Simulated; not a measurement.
# Ir (Fm-3m): ballistic conductance, part 2 of 2

Wanted: the ballistic conductance of Ir (Fm-3m) along low-index directions, as a figure of merit for narrow wires.

unnamed code; plane-wave DFT, PBE, PAW files; ballistic transport by layer matching (Landauer), zero bias.

So far. Step 5 (Current along the normal of (111)): The ballistic conductance of the lead is 1.9e15 S/m², 3.6 % under the 2.0e15 S/m² of the last finished run, within the error estimates, leads' steps apart, of 3.9 and 3.6 %.

### Step 8. Transmission mesh of span 40 Å

This rung of the mesh ladder takes 18×18 points.

input.yaml

```yaml
crystal:
  lattice:
    - [2.7148657757, 0.0, 0.0]
    - [-1.3574328878, 2.3511427296, 0.0]
    - [0.0, 0.0, 6.6500358706]
  atoms:
    - { symbol: Ir, position: [0.0, 0.0, 0.0] }
    - { symbol: Ir, position: [0.3333333333, 0.6666666667, 0.3333333333] }
    - { symbol: Ir, position: [0.6666666667, 0.3333333333, 0.6666666667] }
hamiltonian:
  xc: pbe
scf:
  occupations: { method: fermi_dirac, width: 0.1 }
kpoints:
  mp_grid: { grid: [17, 17, 6] }
output:
  transmission:
    leads: [[0, 0]]
    kmesh: [18, 18]
    e_range: [-0.27, 0.27]
    de: 0.036
```

The run is started by

```sh
dft run input.yaml --threads 4 --pin off --max-ram 15360MiB --backend cpu --events-out ev --progress --plain --runs-dir out
```

Run time: 12 s. Hardware: 4 threads of Arm Neoverse V2, shared host; peak memory 0.43 GiB.

The run finished with changed settings (output.transmission.kmesh = [18, 18]); it serves as a test.

### Step 9. Transmission mesh of span 130 Å: output.transmission.kmesh = [56, 56]

This rung of the mesh ladder takes 56×56 points.

input.yaml: that of step 8 with these lines changed.

```diff
@@ -18,3 +18,3 @@
     leads: [[0, 0]]
-    kmesh: [18, 18]
+    kmesh: [56, 56]
     e_range: [-0.27, 0.27]
```

The job ended after 86 s (4 threads; peak memory 0.43 GiB).

Numbers from this step:

```yaml
ballistic_conductance_of_the_lead: 1.91e15 S/m²
estimated_errors_of_the_lead_s_conductance: 0, 1.5, 0.3 % (band edges, k-mesh, distance from neutral)
lead_conductance_per_cell: 1.575 G₀
```

Per spin. Open channels, zone mean, lead against energy, zero at the Fermi level:

| energy (eV) | open channels, zone mean, lead |
| --- | --- |
| -0.270 | 1.50 |
| -0.234 | 1.50 |
| -0.198 | 1.52 |
| -0.162 | 1.54 |
| -0.126 | 1.56 |
| -0.090 | 1.56 |
| -0.054 | 1.57 |
| -0.018 | 1.57 |
| 0.018 | 1.58 |
| 0.054 | 1.59 |
| 0.090 | 1.61 |
| 0.126 | 1.60 |
| 0.162 | 1.62 |
| 0.198 | 1.64 |
| 0.234 | 1.67 |
| 0.270 | 1.70 |

Open channels over k1 and k2. At -0.0180 eV from the Fermi level (the log's summary may quote the solved energy on the other side of it).

Ten even steps from '_' (0.25) to '@' (2.80), each cell a mean:
```
****++==**--::::::::::++++==******++::--::::::::::::--::--**
==++**--****--::::::::--**++==****--::::__::::::::::::__::--
==++====@@##**++++****++**##%%++==++++==....----------....--
--==**%%##****++++++====++++**######**--::::::--::..--::::::
::::--++****************************++::::::::::::----::::::
::::::--**++************************++==--::::::::::--::::::
::::::--##==**************************++**--::::::::::__::::
----::--##--****************************==**==::::----::::--
==**++++**++********************************++++++****::::::
++==++%%****************************************####==--****
****++++##****************************************%%++++****
******--%%******************************************@@==++**
==++----**####++**********************************==##****==
==--::--**==--++++++******************************==**--==++
--::..__--::::::==**==**************************++++**::::::
::::::..::::::::::--**++**************************++**::::::
::::::----::::::::::--==++************************==**::::::
::::::::--::::::::::::--**##**********++++**********##++--::
--::::----..----::::--++****@@##**++++++**++++++++##@@****++
--::____--::::--::__..------==++####++----------##%%==--==--
++--::..::::::::::::..::--******==++**--::::::::--**++++****
****------::::::::::--==--********--++==::::::::::==++--****
```
Columns: k1 (b1) from -0.5 to 0.482; rows upwards: k2 (b2) from -0.5 to 0.482.

K parallel (0, 0); listed up to 1.5 Å⁻¹. Im kz of the slowest decaying states against energy, zero at the Fermi level:

```csv
energy (eV),decay 1 (Å⁻¹),decay 2 (Å⁻¹),decay 3 (Å⁻¹)
-0.270,0.138,0.547,0.702
-0.234,0.142,0.555,0.704
-0.198,0.147,0.562,0.705
-0.162,0.151,0.569,0.706
-0.126,0.155,0.576,0.708
-0.090,0.159,0.583,0.709
-0.054,0.163,0.589,0.710
-0.018,0.167,0.595,0.712
0.018,0.170,0.602,0.713
0.054,0.173,0.607,0.714
0.090,0.177,0.613,0.715
0.126,0.180,0.619,0.716
0.162,0.183,0.624,0.718
0.198,0.186,0.630,0.719
0.234,0.189,0.635,0.720
0.270,0.191,0.640,0.721
```

### Step 10. Conductance against the mesh

This step: plane-wave DFT, PBE, PAW files; ballistic transport by layer matching (Landauer), zero bias; conductance against the mesh across the current.

Table of ballistic conductance of the lead by span of the mesh:

| span of the mesh (Å) | ballistic conductance of the lead (S/m²) |
| --- | --- |
| 20.0 | 1.8e15 |
| 40.0 | 1.9e15 |
| 80.0 | 1.9e15 |
| 130.0 | 1.9e15 |

### Step 11. Outcome

```
Sharvin conductance along the normal of (100) : 2.1e15 S/m²
Sharvin conductance along the normal of (110) : 2.0e15 S/m²
Sharvin conductance along the normal of (111) : 1.9e15 S/m²
DOS at the Fermi level per atom               : 0.898 states/eV an atom
r.m.s. Fermi speed                            : 8.3e5 m/s
resistivity × relaxation time                 : 4.3e-22 Ω m s
```

Ir (Fm-3m) conducts ballistically at 1.9 to 2.1×10¹⁵ S/m², above copper's free-electron value, G0 k_F²/4π = 1.14×10¹⁵ S/m² for k_F = 1.36 Å⁻¹. The mean over these directions is 2.0×10¹⁵ S/m²; for a spherical Fermi surface 3/(4 G/A) would give ρλ = 3.7×10⁻¹⁶ Ω m², and narrow wires want a small ρλ. The best direction conducts 5.9 % more than the worst; with an error estimate of up to 5.7 % on each value, that isn't resolved. This Fermi surface has several sheets, so the spherical formula is a guide alone. With the measured resistivity, 4.7 µΩ cm at 273 K (CRC Handbook of Chemistry and Physics, 84th ed., 2003, Electrical Resistivity of Pure Metals), ρτ gives a relaxation time of 9.1 fs and a mean free path near 7.6 nm. A ballistic conductance counts channels; it says nothing of how often electrons scatter. Spin-orbit coupling is left out, which matters for Ir.

[Logs are printed without paths, hosts, clocks, repeated set-up lines and the standing remarks that a program may print on its own settings, such as how far it seeks lower states.]

[Hosts, paths, dates, database ids (printed as entryN), source tags and the programs' standing remarks are cut or masked in the printed files.]
